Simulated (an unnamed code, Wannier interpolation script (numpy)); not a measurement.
# CuPt: cost and accuracy of the Hall conductivities, part 2 of 2

Cheaper and tighter settings are run for CuPt. Which results move, and what do they cost?

unnamed code; PBE, plane waves, spinors with spin–orbit coupling; Wannier interpolation.

So far, spin Hall conductivity: step 4 (Berry-phase sums) 1298; step 7 (interpolation on dense meshes) 1075.

### 9. The Wannier set

Level of this step: PBE plane-wave DFT on spinors with spin-orbit coupling, PAW potentials; Wannier functions (unnamed code).

The Wannier step is made anew for this run.

Trial orbitals: Cu 4s, Cu 4p, Cu 3d, Pt 6s, Pt 6p and Pt 5d (36 spinor functions). The windows are counted from the Fermi energy of the run before: outer to 43.6 eV above it, frozen to 4.0 eV.

File input.yaml:

```yaml
crystal:
  lattice:
    - [1.3622969706, 0.7865225227, 4.24445499]
    - [-1.3622969706, 0.7865225227, 4.24445499]
    - [0.0, -1.5730450453, 4.24445499]
  atoms:
    - { symbol: Cu, position: [0.0, 0.0, 0.0] }
    - { symbol: Pt, position: [0.5, 0.5, 0.5] }
kpoints:
  mp_grid: { grid: [11, 11, 11] }
scf:
  occupations: { method: fermi_dirac, width: 0.05 }
  n_extra_bands: 17
  max_iter: 120
hamiltonian:
  xc: pbe
magnetization:
  noncollinear: true
  spin_orbit: true
checkpoint:
  read: ck
output:
  wannier:
    kmesh: [7, 7, 7]
    projections:
      - { species: Cu, l: s, shell: 4 }
      - { species: Cu, l: p, shell: 4 }
      - { species: Cu, l: d, shell: 3 }
      - { species: Pt, l: s, shell: 6 }
      - { species: Pt, l: p, shell: 6 }
      - { species: Pt, l: d, shell: 5 }
    seedname: w
    disentanglement:
      window: [10.16, 63.54]
      frozen_window: [10.16, 23.97]
      conv_tol: 1.0e-07
      mix: 1.0
    minimise: true
    conv_tol: 1.0e-05
    max_iter: 1500
    write_tb: true
```

Run with:

```sh
dft run input.yaml --threads 4 --pin off --max-ram 9216MiB --backend cpu --events-out ev --progress --plain --runs-dir out
```

Numbers of over 12 decimals in the logs are rounded to 6 here.

Log:

```text
[...]
Crystal: 2 atoms, lattice volume = 27.287 Å³
Basis set: ecut = 420 eV, 537 PW (Γ), FFT grids on a1−a3, a2−a3, a3
Bands: 54, of which v1, the nominal top of the filled ones, is band 37 counted from 1 (36 counted from 0)
Symmetry: 12 space group operations + 12 with time reversal
[...]
k-points: 146 of 1331
[...]
WARN: <dir> 4432 periodic images of 4408 elements of H(R) lie 4.88e-4 to 1.95e-3 Å beyond their element's nearest image, near the 9.77e-4 Å window within which an element is shared among its images; whether they share it moves the interpolated H(k) by 1.7e-2 eV (Frobenius norm, root mean square over the Brillouin zone); at the model's own mesh points H(k) does not change
[key lines of the parts left out:]
SCF converged after 3 iterations
Magnetization: |M| = 0.0000 μB,  M = (+0.0000, +0.0000, +0.0000) μB
Free energy (F): -19183.486440 eV
Fermi energy:    19.968390 eV
```

It took 65 s on 4 threads of Intel Xeon Platinum 8375C at 2.90GHz (Ice Lake), shared host; peak memory 2.3 GiB.

This step gave:

| Quantity | Value |
| --- | --- |
| gauge-invariant spread | 23.83 Å² |
| total spread | 30.12 Å² |
| line searches of the spread | 58 |
| subspace iterations | 146 |
| mean miss of frozen states between mesh points | 0.002794 eV |

### 10. Sums over the zone

The script again builds its own model from the overlaps and sums it.

File berry.in:

```
seed = w
model = projections
fermi_energy = 19.96831
temperature = 100
threads = 4
electrons = 21
meshes = 14 14 14  35 35 35  56 56 56
reduce_mesh = true
outer_window = 10.16 62.29
frozen_window = 10.16 23.97
subspace_iterations = 15
spread_steps = 150
start = atomic
l_leaves_out = 2 5  # p shells of the metals
broadening = 0.1
bands_file = bands.tsv
path = 0 0 0  0.5 0.5 0.5  0.81044115 0.18955885 0.5  0.5 -0.18955885 0.18955885  0.5 -0 0  0 0 0
check_window = 1.5
```

Run with:

```sh
python berry.py berry.in
```

Log:

```text
Wannier interpolation of Berry-phase quantities

 bands 86, functions 36, k-points 343 (7 7 7), neighbours 8
 states in the outer window: 62 to 68; frozen: 22 to 24
 subspace: Omega_I = 24.4619 A^2 after 15 iterations; least singular value of the projections 6.22e-02; spread descent 70 steps; share on the trial orbitals 0.9934
 total spread 39.8054 A^2
   n      centre (A)                     spread (A^2)
   1    0.0000    0.0000    0.0000     1.3522
   2    0.0000    0.0000    0.0000     1.3522
   3    0.0000    0.0000    0.0000     1.6938
   4    0.0000    0.0000    0.0000     1.6938
   5    0.0000    0.0000    0.0000     1.6100
   6    0.0000    0.0000    0.0000     1.6100
[...]
sums are averaged over 24 operations of the point group (12 with time reversal)
 Fermi level of the model for 21 electrons at 100 K: 20.0750 eV (+107 meV from the typed one)

 bands on the path within 1.5 eV of the Fermi level: miss against the run's own, r.m.s. 2.3 meV, largest 10 meV (688 levels)
 model ready after 62 s

 anomalous Hall conductivity at the Fermi level (S/cm)
   mesh            T = 0: yz          zx          xy    |  T: yz          zx          xy       seconds   points summed
   14   14   14          0.0         0.0         0.0  |         0.0         0.0         0.0       2.4      2744
   35   35   35          0.0         0.0         0.0  |         0.0         0.0         0.0       5.2      6517
   56   56   56          0.0         0.0         0.0  |         0.0         0.0         0.0      16.7     22295
 mesh 14 14 14: spin Hall z:xy x:yz y:zx     885.6     895.7     752.1; orbital    1719.5    -123.0     891.5; Nernst   0.000   0.000   0.000
 mesh 35 35 35: spin Hall z:xy x:yz y:zx    1075.1     886.7     749.3; orbital    1755.9    -109.3     897.2; Nernst   0.000   0.000   0.000
 mesh 56 56 56: spin Hall z:xy x:yz y:zx    1024.3     892.1     753.0; orbital    1709.2    -112.4     883.3; Nernst   0.000   0.000   0.000
 largest part removed by the averaging on the shifted mesh 14 14 14 (noise of model and mesh): ahc 0, shc 48, ohc 46

 at the Fermi level, T = 100 K: states below 21.003, density of states 0.836 /eV a cell
[...]
plasma energies xx yy zz (eV):    7.000    7.000    4.569
[...]
spin Hall conductivity ((hbar/e) S/cm); rows current, columns field
   x       -16.5        0.0        0.0
             0.0       16.5      892.1
             0.0     -753.0        0.0
   y         0.0       16.5     -892.1
            16.5        0.0        0.0
           753.0        0.0        0.0
   z         0.0     1024.3        0.0
         -1024.3        0.0        0.0
             0.0        0.0        0.0
 orbital (atom-centred) Hall conductivity ((hbar/e) S/cm); rows current, columns field
   x       108.9        0.0        0.0
             0.0     -108.9     -112.4
             0.0     -883.3        0.0
   y         0.0     -108.9      112.4
          -108.9        0.0        0.0
           883.3        0.0        0.0
   z         0.0     1709.2        0.0
         -1709.2        0.0        0.0
             0.0        0.0        0.0
[...]
done after 87 s
```

Wall time 87 s (4 threads); peak memory 1.5 GiB; 2.7 min of CPU time.

Counting electrons on the dense mesh moves the Fermi energy by +107 meV from the typed one; the mesh and smearing of the self-consistent run and the miss of the model all enter. All sums of the script use the moved value.

The model follows the run's bands within 1.5 eV of the Fermi energy to 2.3 meV r.m.s. and 10 meV at worst, inside the 50 and 400 meV that were set as limits.

On the meshes from coarse to fine the spin Hall component z:xy at 100 K reads 886, 1075 and 1024 (hbar/e) S/cm. The last step changes it by about 5 %.

### 11. Trends

| run | spin Hall conductivity ((hbar/e) S/cm) | miss along the path near the Fermi energy, r.m.s. (eV) | core-minutes |
| --- | --- | --- | --- |
| 420 eV, SCF 7×7×7, Wannier 5×5×5 | 1298 | 0.0201 | 4.6 |
| 420 eV, SCF 9×9×9, Wannier 6×6×6 | 1075 | 0.00535 | 7.0 |
| 420 eV, SCF 11×11×11, Wannier 7×7×7 | 1024 | 0.00231 | 11 |

The runs together, line z:xy. The spin Hall conductivity, z:xy by shift of the Fermi energy, zero at the neutral filling; values in (hbar/e) S/cm:

| shift of the Fermi energy (eV) | 420 eV, SCF 7×7×7, Wannier 5×5×5 | 420 eV, SCF 9×9×9, Wannier 6×6×6 | 420 eV, SCF 11×11×11, Wannier 7×7×7 |
| --- | --- | --- | --- |
| -1.50 | 605 | 726 | 751 |
| -1.35 | 583 | 337 | 192 |
| -1.20 | 180 | 4 | -82.6 |
| -1.05 | 60.6 | 56.9 | 151 |
| -0.95 | 325 | 312 | 354 |
| -0.80 | 586 | 547 | 558 |
| -0.65 | 845 | 775 | 822 |
| -0.50 | 1110 | 1056 | 1089 |
| -0.35 | 1258 | 1182 | 1145 |
| -0.20 | 1378 | 1184 | 1139 |
| -0.05 | 1235 | 1123 | 1058 |
| 0.00 | 1298 | 1075 | 1024 |
| 0.05 | 1326 | 1055 | 984 |
| 0.20 | 1444 | 1156 | 1100 |
| 0.35 | 1568 | 1348 | 1316 |
| 0.50 | 1229 | 1361 | 1412 |
| 0.65 | 847 | 960 | 960 |
| 0.80 | 639 | 569 | 515 |
| 0.95 | 450 | 391 | 387 |
| 1.05 | 370 | 364 | 358 |
| 1.20 | 329 | 342 | 342 |
| 1.35 | 316 | 335 | 337 |
| 1.50 | 308 | 331 | 337 |

### 12. What came out

```json
{
 "spin Hall conductivity z:xy, 420 eV, SCF 7×7×7, Wannier 5×5×5": "1298 (hbar/e) S/cm",
 "spin Hall conductivity z:xy, 420 eV, SCF 9×9×9, Wannier 6×6×6": "1075 (hbar/e) S/cm",
 "spin Hall conductivity z:xy, 420 eV, SCF 11×11×11, Wannier 7×7×7": "1024 (hbar/e) S/cm"
}
```

**Reading.** From the first to the last of the runs compared the spin Hall conductivity goes from 1298 to 1024 (hbar/e) S/cm, at 2.4 times the cost; the last two runs differ by about 51, less than the last mesh step of their own sums (67), so at the Fermi energy no effect of these settings is shown. The key l_leaves_out is set in some of the runs alone, so the orbital Hall values in their logs rest on different operators. Some of the Wannier steps also ran the program's own minimisation, which adds to their cost and isn't used in the sums. Only the intrinsic part is computed; wherever there are carriers, scattering adds side-jump and skew parts of either sign. The cell comes from a database of computed structures and need not be a phase that has been made.

[Logs and program files are shortened in this print: banners, set-up blocks, solver, clock and traceback lines can be left out without a mark of their own.]

[Logs are printed without paths, hosts, clocks, repeated set-up lines and the standing remarks that a program may print on its own settings, such as how far it seeks lower states.]

[Hosts, paths, dates, database ids (printed as entryN), source tags and the programs' standing remarks are cut or masked in the printed files.]

[Where a cell is said to come from a database of computed structures, the database is the Materials Project.]

[Lattice constants of own cells that a recipe calls measured were typed without a cited source.]
